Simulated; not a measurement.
# TiO2 (Pbcn): Ti_i (4-fold void), q = +1

One charge state (+1) of a self-interstitial in TiO2 (Pbcn), run in a cell of 96 host atoms with 1 Ti put in.

Calculated with an electronic-structure code; plane-wave PAW DFT, r2SCAN; relaxation and single points of a defect supercell at fixed charge in a uniform background.

**1. The structure**

The cell holds 97 atoms: 33 Ti and 64 O. Its edges and angles: a = 9.092 Å, b = 11.028 Å, c = 9.789 Å, α = 90.0°, β = 90.0°, γ = 90.0°. It derives from TiO2 (space group Pbcn). Nearest the centre at fractional (0.312, 0.062, 0.378): Ti97 at 0.00 Å, O23 at 1.72 Å, O31 at 1.72 Å, O9 at 1.73 Å, Ti52 at 1.73 Å, O12 at 2.29 Å, O30 at 2.38 Å, O10 at 2.44 Å. The cell carries charge +1.

Known beforehand: the electronic dielectric constant, (8.12, 6.56, 7.66), and the static one, (96.87, 32.60, 88.33), computed on the host (DFPT, PBEsol, on the r2SCAN cell), and a cell off the functional's own equilibrium shifts the ionic part.

The cell's shortest repeat is 9.1 Å.

The run is spin-polarised, with the moment locked to 1 μB.

**2. Geometry, r2SCAN**

Each atom starts 0.05 Å or so off its site in a random direction. Forces are taken at one point at (¼, ¼, ¼). The cell holds 1 electron fewer than the neutral one, with a uniform background that keeps it neutral on the whole. The electron count is odd, so at least one spin is unpaired; this run locks the moment at 1 μB.

File qp1_M1.relax/input.yaml:

```yaml
crystal:
  lattice:
    - [9.09219236, 0.0, 0.0]
    - [0.0, 11.02767219, 0.0]
    - [0.0, 0.0, 9.78926936]
  atoms:
    - { symbol: Ti, position: [0.25, 0.33790918, 0.375] }
    - { symbol: Ti, position: [0.0, 0.41209082, 0.125] }
    - { symbol: Ti, position: [0.25, 0.16209082, 0.125] }
    - { symbol: Ti, position: [0.0, 0.08790918, 0.375] }
    - { symbol: O, position: [0.36443544, 0.30908056, 0.04041664] }
    - { symbol: O, position: [0.11443544, 0.44091944, 0.45958336] }
    - { symbol: O, position: [0.38556456, 0.44091944, 0.29041664] }
    - { symbol: O, position: [0.13556456, 0.30908056, 0.20958336] }
    - { symbol: O, position: [0.36443544, 0.19091944, 0.29041664] }
    - { symbol: O, position: [0.11443544, 0.05908056, 0.20958336] }
    - { symbol: O, position: [0.38556456, 0.05908056, 0.04041664] }
    - { symbol: O, position: [0.13556456, 0.19091944, 0.45958336] }
[... 2 atom lines left out ...]
    - { symbol: Ti, position: [0.25, 0.16209082, 0.625] }
[... 1 atom line left out ...]
    - { symbol: O, position: [0.36443544, 0.30908056, 0.54041664] }
[... 2 atom lines left out ...]
    - { symbol: O, position: [0.13556456, 0.30908056, 0.70958336] }
    - { symbol: O, position: [0.36443544, 0.19091944, 0.79041664] }
    - { symbol: O, position: [0.11443544, 0.05908056, 0.70958336] }
    - { symbol: O, position: [0.38556456, 0.05908056, 0.54041664] }
    - { symbol: O, position: [0.13556456, 0.19091944, 0.95958336] }
    - { symbol: Ti, position: [0.25, 0.83790918, 0.375] }
    - { symbol: Ti, position: [0.0, 0.91209082, 0.125] }
[... 2 atom lines left out ...]
    - { symbol: O, position: [0.36443544, 0.80908056, 0.04041664] }
    - { symbol: O, position: [0.11443544, 0.94091944, 0.45958336] }
    - { symbol: O, position: [0.38556456, 0.94091944, 0.29041664] }
    - { symbol: O, position: [0.13556456, 0.80908056, 0.20958336] }
    - { symbol: O, position: [0.36443544, 0.69091944, 0.29041664] }
[... 2 atom lines left out ...]
    - { symbol: O, position: [0.13556456, 0.69091944, 0.45958336] }
[... 1 atom line left out ...]
    - { symbol: Ti, position: [0.0, 0.91209082, 0.625] }
[... 2 atom lines left out ...]
    - { symbol: O, position: [0.36443544, 0.80908056, 0.54041664] }
    - { symbol: O, position: [0.11443544, 0.94091944, 0.95958336] }
    - { symbol: O, position: [0.38556456, 0.94091944, 0.79041664] }
    - { symbol: O, position: [0.13556456, 0.80908056, 0.70958336] }
[... 7 atom lines left out ...]
    - { symbol: Ti, position: [0.5, 0.08790918, 0.375] }
[... 3 atom lines left out ...]
    - { symbol: O, position: [0.63556456, 0.30908056, 0.20958336] }
    - { symbol: O, position: [0.86443544, 0.19091944, 0.29041664] }
    - { symbol: O, position: [0.61443544, 0.05908056, 0.20958336] }
[... 1 atom line left out ...]
    - { symbol: O, position: [0.63556456, 0.19091944, 0.45958336] }
[... 9 atom lines left out ...]
    - { symbol: O, position: [0.61443544, 0.05908056, 0.70958336] }
    - { symbol: O, position: [0.88556456, 0.05908056, 0.54041664] }
[... 1 atom line left out ...]
    - { symbol: Ti, position: [0.75, 0.83790918, 0.375] }
    - { symbol: Ti, position: [0.5, 0.91209082, 0.125] }
[... 3 atom lines left out ...]
    - { symbol: O, position: [0.61443544, 0.94091944, 0.45958336] }
    - { symbol: O, position: [0.88556456, 0.94091944, 0.29041664] }
    - { symbol: O, position: [0.63556456, 0.80908056, 0.20958336] }
[... 5 atom lines left out ...]
    - { symbol: Ti, position: [0.5, 0.91209082, 0.625] }
[... 10 atom lines left out ...]
    - { symbol: Ti, position: [0.312369, 0.062218, 0.378465] }
  host:
    repeats: [2, 2, 2]
    atoms:
      - { symbol: Ti, position: [0.5, 0.67581836, 0.75] }
      - { symbol: Ti, position: [0.0, 0.82418164, 0.25] }
      # ... 10 more atoms of the perfect host
total_charge: 1
basis:
  ecutwfc: 500
  xc_grid: 2
hamiltonian:
  xc: r2scan
  pseudopotentials: { kind: paw, paw: { folder: soft_1 } }
kpoints:
  mp_grid: { grid: [1, 1, 1], shift: [0.25, 0.25, 0.25] }
magnetization:
  spin_polarized: true
  initial_magnetization: 1
  spin_locking: { lock_magnetization: hard }
scf:
  occupations: { method: fixed }
  max_iter: 60
output:
  forces: true
  charged_corrections:
    epsilon: [8.12, 6.56, 7.66]
    static_epsilon: [96.87, 32.6, 88.33]
    defect_position: [0.312369, 0.062218, 0.378465]
relax:
  f_tol: 0.02
  max_steps: 80
  random_displacement: { amplitude: 0.05, seed: 9600 }
checkpoint:
  write: "../qp1_M1.relax.run"
  compress: false
  write_wavefunctions: true
  write_every: 100000
```

The run is started by

```
$ dft run input.yaml --threads 5 --pin off --max-ram 37683MiB --backend cuda --events-out ev --progress --plain --runs-dir out
```

Numbers of over 12 decimals in the logs are rounded to 6 here.

Output:

```text
[... repeated set-up lines and file paths are left out, and long positions are rounded to six places ...]
Warning: This run holds its total moment fixed (magnetization.spin_locking.lock_magnetization: hard) and mixes its density by anderson or broyden (scf.mixing.algorithm, typed or taken by auto). [...]
Engine: dft, x86_64-unknown-linux-gnu
Pseudopotentials: kind: paw
Pseudopotential: Ti, paw, valence charge 12, recommended cutoff 500 eV (meta_gga), soft_1/Ti.paw
Pseudopotential: O, paw, valence charge 6, recommended cutoff 500 eV (meta_gga), soft_1/O.paw
Functional definition: r2SCAN
  parameter k0 = 0.174
  parameter k1 = 0.065
  parameter a1 = 4.9479
  exchange = r2scan_x(k0 = k0, k1 = k1, a1 = a1)
  correlation = r2scan_c
device memory: the entry about to start is reckoned to put 9.2 GiB on a device that reports 73.5 GiB free
GPU FFT provider: cuFFT
GPU libraries: cuBLAS 13.8.2, cuFFT 12.4.0, cuSOLVER 12.3.4
Crystal: 97 atoms, lattice volume = 981.528 Å³
Basis set: ecut = 500 eV, 24899 PW (Γ), exchange–correlation on 144×162×144 points (8 copies of the dense FFT grid, shifted against one another)
Bands: 487, of which v1, the nominal top of the filled ones, is band 390 counted from 1 (389 counted from 0)
Symmetry: 1 space group operations
k-points: 1
Non-local potential: Ti, projectors of the file, l = 0: 3, l = 1: 2, l = 2: 3, l = 3: 1
Non-local potential: O, projectors of the file, l = 0: 2, l = 1: 2, l = 2: 1
PAW form: soft (Blöchl's): semilocal exchange-correlation on the pseudo side does not see the compensation charge
PAW frozen core: Ti, regenerated for the run's functional (the file was generated under x = pbe(κ = 0.804, μ = 0.219515), c = pbe(β = 0.066725))
PAW frozen core: O, regenerated for the run's functional (the file was generated under x = pbe(κ = 0.804, μ = 0.219515), c = pbe(β = 0.066725))
PAW one-centre angular grid: Ti, 590 points (default); XC on 160 Gauss nodes
PAW one-centre angular grid: O, 302 points (default); XC on 160 Gauss nodes
Initial density: superposition of atomic densities (chi_scale 0.1, normalization cell, long waves kept (reshape's long-wave potential 0.44 eV rms))
Starting moments: Σ|m| = 1 μB on 97 of 97 sites
Initial wavefunctions: pseudopotential atomic-orbital guess
GPU buffer pool allocated for 419904 grid points (all kernels)
GPU transforms: local potential and band sums: pruned to the plane-wave sphere, on 72×81×72
Functional: x = r2scan, c = r2scan; τ floored in thin density (d = 2e-4 eV/Å³)
SCF iter   1: F=—  HF=-119204.859741 eV  |F-HF|=—  |Δ(HF+E_count)|=         —  Δρ=5.92e-2 (↑5.82e-2 ↓5.92e-2)  dr2=3.07e2  dr2_τ=3.66e0  dr2_m=1.40e-1  M=1.000 μB ∫|m|=1.059 μB  β_m=1.20  ethr=3.10e-3  ⟨swp⟩=4.0  Hψ=2766  notcnv=0  defer=190
preconditioner: auto → Resta (q_TF=auto, 2.625 Å⁻¹)  ε∞=7.3  [insulator: Δε(μ)=0.058 eV  Ē_g=10.736 eV  n_scr=286 (ndim 8)  ℏωp=26.9 eV  f_vac=0.000  ε∞_Penn≈7.3]
spin=Collinear: Resta preconditioning applied to the charge; magnetization (m = ρ↑ − ρ↓) channel mixes plain (no charge-response kernel on spin).
SCF iter   2: F=—  HF=-119183.266049 eV  |F-HF|=—  |Δ(HF+E_count)|=    2.16e1  Δρ=2.87e-2 (↑2.65e-2 ↓2.87e-2)  dr2=2.72e1  dr2_τ=9.61e-1  dr2_m=3.04e-1  M=1.000 μB ∫|m|=1.320 μB  β_m=1.20  ethr=3.10e-3  ⟨swp⟩=4.0  Hψ=1840  notcnv=0  defer=191  κ⁻¹=1.0e0(r=1)
SCF iter   3: F=—  HF=-119184.684263 eV  |F-HF|=—  |Δ(HF+E_count)|=    1.42e0  Δρ=1.81e-2 (↑1.80e-2 ↓1.81e-2)  dr2=1.12e1  dr2_τ=1.56e-1  dr2_m=6.92e-3  M=1.000 μB ∫|m|=1.189 μB  β_m=1.20  ethr=3.10e-3  ⟨swp⟩=2.0  Hψ=1671  notcnv=0  defer=184  κ⁻¹=2.7e-2(r=2)
SCF iter   4: F=—  HF=-119185.613904 eV  |F-HF|=—  |Δ(HF+E_count)|=   9.30e-1  Δρ=1.10e-2 (↑1.10e-2 ↓1.10e-2)  dr2=3.75e0  dr2_τ=5.29e-2  dr2_m=2.39e-3  M=1.000 μB ∫|m|=1.152 μB  β_m=1.20  ethr=1.44e-3  ⟨swp⟩=2.0  Hψ=1507  notcnv=0  defer=180  κ⁻¹=3.5e-3(r=3)
SCF iter   5: F=—  HF=-119185.926535 eV  |F-HF|=—  |Δ(HF+E_count)|=   3.13e-1  Δρ=4.80e-3 (↑4.75e-3 ↓4.80e-3)  dr2=6.63e-1  dr2_τ=1.24e-2  dr2_m=3.79e-3  M=1.000 μB ∫|m|=1.204 μB  β_m=1.20  ethr=4.81e-4  ⟨swp⟩=3.0  Hψ=1551  notcnv=0  defer=191  κ⁻¹=1.5e-3(r=4)
SCF iter   6: F=—  HF=-119185.988893 eV  |F-HF|=—  |Δ(HF+E_count)|=   6.24e-2  Δρ=2.20e-3 (↑2.14e-3 ↓2.20e-3)  dr2=1.43e-1  dr2_τ=2.60e-3  dr2_m=1.47e-3  M=1.000 μB ∫|m|=1.294 μB  β_m=1.20  ethr=8.51e-5  ⟨swp⟩=2.0  Hψ=1634  notcnv=0  defer=190  κ⁻¹=2.3e-4(r=5)
SCF iter   7: F=—  HF=-119186.015771 eV  |F-HF|=—  |Δ(HF+E_count)|=   2.69e-2  Δρ=1.23e-3 (↑1.21e-3 ↓1.23e-3)  dr2=3.81e-2  dr2_τ=8.51e-4  dr2_m=1.89e-3  M=1.000 μB ∫|m|=1.433 μB  β_m=1.20  ethr=1.84e-5  ⟨swp⟩=3.0  Hψ=1577  notcnv=0  defer=191  κ⁻¹=4.5e-5(r=6)
SCF iter   8: F=—  HF=-119186.041774 eV  |F-HF|=—  |Δ(HF+E_count)|=   2.60e-2  Δρ=8.04e-4 (↑7.95e-4 ↓8.04e-4)  dr2=1.17e-2  dr2_τ=3.12e-4  dr2_m=1.91e-3  M=1.000 μB ∫|m|=1.646 μB  β_m=1.20  ethr=4.89e-6  ⟨swp⟩=3.5  Hψ=1580  notcnv=0  defer=191  κ⁻¹=1.1e-5(r=7)
SCF iter   9: F=—  HF=-119186.051408 eV  |F-HF|=—  |Δ(HF+E_count)|=   9.63e-3  Δρ=6.95e-4 (↑6.95e-4 ↓6.30e-4)  dr2=8.27e-3  dr2_τ=1.38e-4  dr2_m=8.27e-4  M=1.000 μB ∫|m|=1.821 μB  β_m=1.20  ethr=1.50e-6  ⟨swp⟩=3.5  Hψ=1770  notcnv=0  defer=191  κ⁻¹=1.9e-6(r=8)
SCF iter  10: F=—  HF=-119186.070212 eV  |F-HF|=—  |Δ(HF+E_count)|=   1.88e-2  Δρ=5.33e-4 (↑5.33e-4 ↓5.10e-4)  dr2=5.28e-3  dr2_τ=5.32e-5  dr2_m=2.01e-4  M=1.000 μB ∫|m|=1.915 μB  β_m=1.20  ethr=1.06e-6  ⟨swp⟩=3.0  Hψ=1758  notcnv=0  defer=191  κ⁻¹=3.1e-5(r=8)
SCF iter  11: F=—  HF=-119186.081532 eV  |F-HF|=—  |Δ(HF+E_count)|=   1.13e-2  Δρ=2.74e-4 (↑2.65e-4 ↓2.74e-4)  dr2=1.39e-3  dr2_τ=1.28e-5  dr2_m=1.12e-5  M=1.000 μB ∫|m|=2.010 μB  β_m=1.20  ethr=6.78e-7  ⟨swp⟩=3.5  Hψ=1893  notcnv=0  defer=191  κ⁻¹=3.4e-5(r=8)
SCF iter  12: F=—  HF=-119186.084306 eV  |F-HF|=—  |Δ(HF+E_count)|=   2.77e-3  Δρ=9.98e-5 (↑9.98e-5 ↓9.48e-5)  dr2=2.23e-4  dr2_τ=3.77e-6  dr2_m=3.27e-6  M=1.000 μB ∫|m|=2.036 μB  β_m=1.20  ethr=1.78e-7  ⟨swp⟩=3.0  Hψ=1666  notcnv=0  defer=191  κ⁻¹=5.6e-5(r=8)
SCF iter  13: F=—  HF=-119186.084298 eV  |F-HF|=—  |Δ(HF+E_count)|=   7.50e-6  Δρ=4.91e-5 (↑4.91e-5 ↓4.63e-5)  dr2=5.08e-5  dr2_τ=1.33e-6  dr2_m=1.12e-6  M=1.000 μB ∫|m|=2.040 μB  β_m=1.20  ethr=2.87e-8  ⟨swp⟩=3.0  Hψ=1559  notcnv=0  defer=191  κ⁻¹=6.7e-5(r=8)
SCF iter  14: F=—  HF=-119186.084366 eV  |F-HF|=—  |Δ(HF+E_count)|=   6.76e-5  Δρ=2.74e-5 (↑2.74e-5 ↓2.66e-5)  dr2=1.50e-5  dr2_τ=3.78e-7  dr2_m=1.81e-7  M=1.000 μB ∫|m|=2.042 μB  β_m=1.20  ethr=6.52e-9  ⟨swp⟩=2.0  Hψ=1565  notcnv=0  defer=191  κ⁻¹=1.1e-4(r=8)
[...]
SCF iter   5: F=—  HF=-119199.206372 eV  |F-HF|=—  |Δ(HF+E_count)|=   3.46e-5  Δρ=3.85e-5 (↑3.85e-5 ↓3.42e-5)  dr2=4.26e-5  dr2_τ=8.44e-7  dr2_m=1.36e-6  M=1.000 μB ∫|m|=1.317 μB  β_m=1.20  ethr=4.34e-8  ⟨swp⟩=3.0  Hψ=1537  notcnv=0  defer=157  κ⁻¹=9.1e-4(r=4)
SCF iter   6: F=—  HF=-119199.213461 eV  |F-HF|=—  |Δ(HF+E_count)|=   7.09e-3  Δρ=2.11e-5 (↑2.11e-5 ↓1.94e-5)  dr2=8.60e-6  dr2_τ=2.59e-7  dr2_m=1.95e-7  M=1.000 μB ∫|m|=1.317 μB  β_m=1.20  ethr=5.47e-9  ⟨swp⟩=3.0  Hψ=1536  notcnv=0  defer=157  κ⁻¹=2.1e-4(r=5)
SCF iter   7: F=—  HF=-119199.213462 eV  |F-HF|=—  |Δ(HF+E_count)|=   1.42e-6  Δρ=1.31e-5 (↑1.31e-5 ↓1.30e-5)  dr2=3.26e-6  dr2_τ=1.04e-7  dr2_m=2.44e-8  M=1.000 μB ∫|m|=1.317 μB  β_m=1.20  ethr=1.10e-9  ⟨swp⟩=3.0  Hψ=1536  notcnv=0  defer=157  κ⁻¹=6.9e-5(r=6)
SCF iter   8: F=—  HF=-119199.213463 eV  |F-HF|=—  |Δ(HF+E_count)|=   9.23e-7  Δρ=5.45e-6 (↑5.45e-6 ↓5.33e-6)  dr2=5.33e-7  dr2_τ=1.74e-8  dr2_m=8.47e-9  M=1.000 μB ∫|m|=1.317 μB  β_m=1.20  ethr=4.18e-10  ⟨swp⟩=3.0  Hψ=1536  notcnv=0  defer=157  κ⁻¹=1.7e-5(r=7)
SCF iter   9: F=—  HF=-119199.213463 eV  |F-HF|=—  |Δ(HF+E_count)|=   2.04e-7  Δρ=2.37e-6 (↑2.37e-6 ↓2.33e-6)  dr2=1.05e-7  dr2_τ=3.38e-9  dr2_m=7.47e-10  M=1.000 μB ∫|m|=1.317 μB  β_m=1.20  ethr=6.84e-11  ⟨swp⟩=3.5  Hψ=1538  notcnv=0  defer=157  κ⁻¹=5.2e-6(r=8)
SCF iter  10: F=-119199.213463 eV  HF=-119199.213463 eV  |F-HF|=1.61e-8  |Δ(HF+E_count)|=   4.49e-8  Δρ=1.37e-6 (↑1.37e-6 ↓1.37e-6)  dr2=3.69e-8  dr2_τ=1.12e-9  dr2_m=1.00e-10  M=1.000 μB ∫|m|=1.317 μB  ethr=1.28e-11  ⟨swp⟩=5.0  Hψ=2482  notcnv=0
SCF 11 converged in 10 iterations: F = -119199.213463 eV  dr2 = 3.69e-8
relax step  11: F+E_penalty+E_count = -119199.21346316 eV  Δ(F+E_penalty+E_count) = -7.173e-4 eV  max|allowed force component| = 1.274e-2 eV/Å  Δτ_max = 0.0047 Å  (10 SCF iters, accepted)
NSCF: frozen V_eff on 1 k-points
the band table was solved once a step of the walk had ended and its energy, with any forces and stress, was formed, with the checks that follow a solve (4617 applications of the Hamiltonian). They found nothing against the state; [...]
iter 1 solved again at ethr=4.76e-12 eV; its pass at ethr=3.10e-3 eV (dr2=3.71e-8 eV) is discarded
SCF iter   1: F=—  HF=-119199.213463 eV  |F-HF|=—  |Δ(HF+E_count)|=         —  Δρ=1.37e-6 (↑1.37e-6 ↓1.37e-6)  dr2=3.69e-8  dr2_τ=1.12e-9  dr2_m=1.01e-10  M=1.000 μB ∫|m|=1.317 μB  β_m=1.20  ethr=4.76e-12  ⟨swp⟩=2.0  Hψ=3487  notcnv=0
SCF iter   2: F=-119199.213463 eV  HF=-119199.213463 eV  |F-HF|=1.04e-8  |Δ(HF+E_count)|=   9.44e-9  Δρ=1.02e-6 (↑1.02e-6 ↓1.01e-6)  dr2=2.24e-8  dr2_τ=6.04e-10  dr2_m=5.93e-11  M=1.000 μB ∫|m|=1.317 μB  ethr=4.74e-12  ⟨swp⟩=3.0  Hψ=1711  notcnv=0
SCF 12 converged in 2 iterations: F = -119199.213463 eV  dr2 = 2.24e-8
NSCF: frozen V_eff on 1 k-points
the band table was solved once a step of the walk had ended and its energy, with any forces and stress, was formed, with the checks that follow a solve (3576 applications of the Hamiltonian). They found nothing against the state; [...]
SCF converged after 2 iterations
Stability not checked: this state was not tested for a lower state beside it, because the mixer in use, unlike msr1, does not test its closes by its own steps (another_mixer; see scf.mixing.algorithm and scf.lower_state_search)
Magnetization: 1.0000 μB (390.0000 up, 389.0000 down)
Absolute magnetization: 1.3227 μB (∫|ρ↑−ρ↓|, with the PAW one-centre terms)
Spin contamination: 0.0307 ħ² per cell (⟨S²⟩ above its minimum at these occupations)
Per-site moments (μB) at R_I (Å): [(0.00977959, 0.763575), (0.00176886, 0.767361), (0.065180, 0.775720), [... 94 left out ...]
Free energy (F): -119199.213463 eV
Harris-Foulkes:  -119199.213463 eV  (|F-HF|=1.04e-8)
Internal energy: -119199.213463 eV  (E = F + TS)
E sigma→0 (E₀):  -119199.213463 eV
Fermi energy:    11.702985 (↑ 11.702985, ↓ 11.491593) eV
--- Per-component energies (eV) ---
  E_band       = -6822.447743
  E_kinetic    = 20096.898792
  E_local      = -50139.063533  (includes V_loc(G=0)·N_el)
  E_nonlocal   = 5156.576688
  E_hartree    = 18936.922403
  E_xc         = -8300.788379
  E_vxc        = -11925.600933  (∫ρ·V_xc dr)
  E_paw        = -45126.014794  (= ΣΔE_a)
  E_vpaw       = -8646.881587  (= ΣTr[D̂ρ^β])
  E_aug_tail   = 0.016604  (compensation charges beyond the density's cutoff)
  E_vtau       = 761.762738  (kinetic-family band-sum trace: ∫τ·v_τ [+ j·A + Jᵃ·Aᵃ] dr)
  E_ewald      = -59813.352951
  E_core_change = -10.408292  (= ΣΔE_core)
  E_smearing   = -0.000000  (= −TS)
  E_closure    = -0.000000  (closes the sum)
  E_deformation_potential = 19.542206  (in the stress; not in F)
  Σ components = -119199.213463   (vs F -119199.213463, Δ=0.00e0)
--- Forces (eV/Å), atoms counted from 1 ---
  atom   1  Ti    -0.00558326     0.00149226    -0.01140337
  atom   2  Ti     0.00004988     0.00129086     0.00078208
  [... 6 atoms left out ...]
  atom   9  O      0.00556143    -0.00662675     0.00178094
  atom  10  O      0.00883283    -0.00129996    -0.00230608
  [... 1 atom left out ...]
  atom  12  O      0.00368055     0.00342075     0.00058279
  [... 2 atoms left out ...]
  atom  15  Ti    -0.00566298    -0.00358489    -0.00376874
  [... 7 atoms left out ...]
  atom  23  O      0.00497080     0.00115535    -0.00219759
  [... 1 atom left out ...]
  atom  25  Ti    -0.00684251    -0.00992386     0.00865052
  [... 4 atoms left out ...]
  atom  30  O      0.00674297    -0.00920950    -0.00326137
  atom  31  O     -0.00037407     0.00979392    -0.00386860
  [... 20 atoms left out ...]
  atom  52  Ti    -0.01273070     0.00595008    -0.00239886
  [... 44 atoms left out ...]
  atom  97  Ti    -0.00386639     0.00160334     0.00703645
  max |Σ_I F_I| component: 7.72e-3 eV/Å
--- Charged-cell corrections in eV (Makov–Payne, q = +1.000 e, ε = [96.870, 32.600, 88.330]) ---
  F (periodic)     = -119199.213463  (uncorrected; the corrections below are reported, never added to it)
  E_corr1          = +0.025420  (monopole, q²α_M/2ε̄L, of the cell on which ε is isotropic)
  F Makov-Payne    = -119199.188043  (F + E_corr1; no measured alignment; for a localised charge, not one spread in a band: unchecked)
  no potential alignment in this run, which stands beside a crystal: run the host's input off dft write-host-input, and read the two finished runs by dft place-levels (neither reads a slab, a wire or a sheet, whose cell leaves a vacuum)
--- Band table (eV) ---
  k-point 0 ↑: bands = ["-49.7026", "-49.6726", "-49.6707", "-49.6696", [... 479 left out ...] "13.9245", "14.0283", "14.0363", "14.5473"]
  k-point 0 ↓: bands = ["-49.7007", "-49.6652", "-49.6649", "-49.6641", [... 479 left out ...] "13.9779", "14.0486", "14.4959", "14.5670"]
--- Relaxed structure (11 steps of the walk, 9 accepted, 0 SCFs on fresh bases) ---
  F+E_penalty+E_count = -119199.21346316 eV   max|allowed force component| = 1.274e-2 eV/Å
  atoms:
    - { symbol: Ti, position: [0.250673, 0.340790, 0.375694] }
    - { symbol: Ti, position: [0.002209, 0.413161, 0.126327] }
    [... 6 atoms left out ...]
    - { symbol: O, position: [0.366437, 0.187796, 0.291958] }
    - { symbol: O, position: [0.117747, 0.062289, 0.213471] }
    [... 1 atom left out ...]
    - { symbol: O, position: [0.134569, 0.187752, 0.459171] }
    [... 2 atoms left out ...]
    - { symbol: Ti, position: [0.248316, 0.170641, 0.635752] }
    [... 7 atoms left out ...]
    - { symbol: O, position: [0.383068, 0.062361, 0.537753] }
    [... 1 atom left out ...]
    - { symbol: Ti, position: [0.250540, 0.812957, 0.375569] }
    [... 4 atoms left out ...]
    - { symbol: O, position: [0.114215, 0.940109, 0.460916] }
    - { symbol: O, position: [0.386830, 0.940051, 0.289990] }
    [... 20 atoms left out ...]
    - { symbol: Ti, position: [0.528841, 0.082585, 0.372309] }
    [... 44 atoms left out ...]
    - { symbol: Ti, position: [0.250535, 0.055034, 0.375421] }
```

Elapsed: 33 s, on 1 × NVIDIA H100 80GB HBM3 with 5 threads of AMD EPYC 7R13 (Zen 3), shared host; peak memory 3 GiB; 68 s of CPU time.

Relaxation path:

```tsv
step	energy less that of the first step (eV)	largest force component (eV/Å)
1	0.0000	24.3882
2	-8.8582	15.9629
3	-12.0264	4.9338
4	-13.0163	0.8557
5	-13.0581	0.4072
6	-12.6078	0.9574
7	-13.0983	0.3086
8	-13.1277	0.0501
9	-13.1283	0.0505
10	-13.1237	0.3815
11	-13.1290	0.0127
```

Relaxation steps 6, 10 were tried and not accepted.

The atoms that moved most (Å, from the sites as typed, ahead of the random displacement, the mean shift of all atoms taken out):

```tsv
atom	dx	dy	dz	length
Ti97	-0.562	-0.080	-0.035	0.568
Ti25	0.006	-0.276	0.000	0.276
Ti52	0.263	-0.060	-0.032	0.271
Ti4	-0.251	-0.057	0.034	0.260
Ti3	0.026	0.094	-0.100	0.140
Ti15	-0.015	0.093	0.100	0.138
O58	0.072	-0.017	-0.055	0.092
Ti51	0.037	0.048	-0.064	0.088
```

The largest force component ends at 0.0127 eV/Å, within the tolerance of 0.02 eV/Å. The energy fell by 13.13 eV, counted from the randomly displaced start.

Neighbours of Ti97 at the end:

```tsv
atom	distance (Å)
O30	1.960
O31	1.960
O9	1.980
O12	1.981
O10	1.994
O23	1.996
Ti4	2.549
Ti52	2.549
```

[end of part 1 of 2]

[Logs are printed without paths, hosts, clocks, repeated set-up lines and the standing remarks that a program may print on its own settings, such as how far it seeks lower states.]

[Hosts, paths, dates, database ids (printed as entryN), source tags and the programs' standing remarks are cut or masked in the printed files.]

[A defect's name tells the site on which it was built; relaxed atoms can leave that site.]

[For some hosts the program warned that the k-mesh of the response run may be too coarse for force constants and the static dielectric constant; such warnings are not shown here.]
